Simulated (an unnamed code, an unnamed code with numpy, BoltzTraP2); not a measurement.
## ZnCdS2: |S| of electrons against n = N_ionised, fitted and tested on a withheld row

System: ZnCdS2, 1 Zn, 1 Cd and 2 S in the cell, space group P-4m2. Cell as run: a = 3.928, b = 3.928, c = 5.654 Å, angles 90.0, 90.0, 90.0°, 4 atoms. From the study “ZnCdS2: polar coupling, polarons and model mobilities”.

Method: DFT PBEsol, scalar-relativistic, plane waves, PAW (unnamed code). Settings shared by all rows: cutoff 420 eV. The relaxation-time mobilities include in-scattering, computed again from the inputs after a first pass without it. The continuum model cannot tell whether a carrier traps itself on a few atoms, as holes do in many halides and oxides. Two models stand side by side: the polaron model dresses the carrier and counts polar modes alone, while the relaxation-time model keeps the bare mass and adds acoustic and impurity scattering, so their mobilities need not agree. Hellwarth's formula also reads low where kT is well under the phonon energy, by about 3kT/2ħω. These are closed-form models on parabolic, isotropic bands, good for trends.

Parabolic valleys; elastic rates added, polar scattering with in-scattering (Rode's ladder).

The table, with one value held back:

| n = N_ionised (cm⁻³) | \|S\| of electrons (μV/K) |
| --- | --- |
| 1.000e15 | 795 |
| 1.000e16 | 600 |
| 1.000e17 | ? |
| 1.000e18 | 245 |
| 1.000e19 | 99 |
| 1.000e20 | 27 |

**Question.** What |S| of electrons should the row at n = N_ionised = 1.000e17 cm⁻³ hold? Fit a suitable law to the other rows.

**Law.** For a non-degenerate semiconductor the Seebeck coefficient moves by (k/e) ln 10 = 198 μV/K for each decade of carriers, a straight line in log10 n. Only rows with |S| over 200 μV/K (a picked bound, near the onset of degeneracy) and past any maximum of |S| are used. In symbols, S = c0 + c1 log10 n, with |S| of electrons in μV/K.

**Fit.** Least squares on 3 rows: the means are 16.3333 for log10 n and 546.667 for the value; the sums about the means are Sxx = 4.66667 and Sxy = -851.667. So c1 = Sxy/Sxx = -182.5 and c0 = 546.667 − c1 × 16.3333 = 3527.5.

```
n = N_ionised (cm⁻³)  log10 n  computed    fit  computed − fit
            1.000e15       15       795  790.0             5.0
            1.000e16       16       600  607.5            -7.5
            1.000e18       18       245  242.5             2.5
```

The slope is -182 μV/K a decade, 92 % of the non-degenerate 198.

**Prediction.** At n = N_ionised = 1.000e17 cm⁻³, log10 n = 17, so the law predicts 425.0 μV/K. The computed value is 415 μV/K, 10.0 below the prediction (2.4 % of it). The row lies between fitted rows, so this is an interpolation.

Wall times in the study that this comes from, which may hold more runs than are used here (PBEsol, ZnCdS2, 4 atoms), all on 2 threads of Arm Neoverse V2, shared host:

| program | run | k-mesh | cutoff | dense mesh | runs | wall time |
| --- | --- | --- | --- | --- | --- | --- |
| unnamed code | SCF | 4×4×4 | 420 eV | – | 1 | 2.1 s |
| unnamed code | cell relaxation | 8×8×6 | 420 eV | – | 2 | 25 to 31 s each |
| unnamed code | SCF, dense-mesh levels and bands, from a saved state | 8×8×6 | 420 eV | 14×14×10 | 1 | 35 s |
| unnamed code | SCF and states at listed k-points, from a saved state | 8×8×6 | 420 eV | – | 1 | 19 s |
| BoltzTraP2 | BoltzTraP2 interpolation and integration | – | – | 14×14×10 | 1 | 5.2 s |
| unnamed code | relaxation of atoms and states at listed k-points | 6×6×4 | 420 eV | – | 6 | 8.9 to 29 s each |
| unnamed code | SCF | 6×6×4 | 420 eV | – | 1 | 7.2 s |
| unnamed code | DFPT phonons | 8×8×6 | 420 eV | – | 1 | 4.8 min |

[Launcher and loader lines and one remark on files are left out of these logs.]

[Logs are printed without paths, hosts, clocks, repeated set-up lines and the standing remarks that a program may print on its own settings, such as how far it seeks lower states.]

[Hosts, paths, dates, database ids (printed as entryN), source tags and the programs' standing remarks are cut or masked in the printed files.]
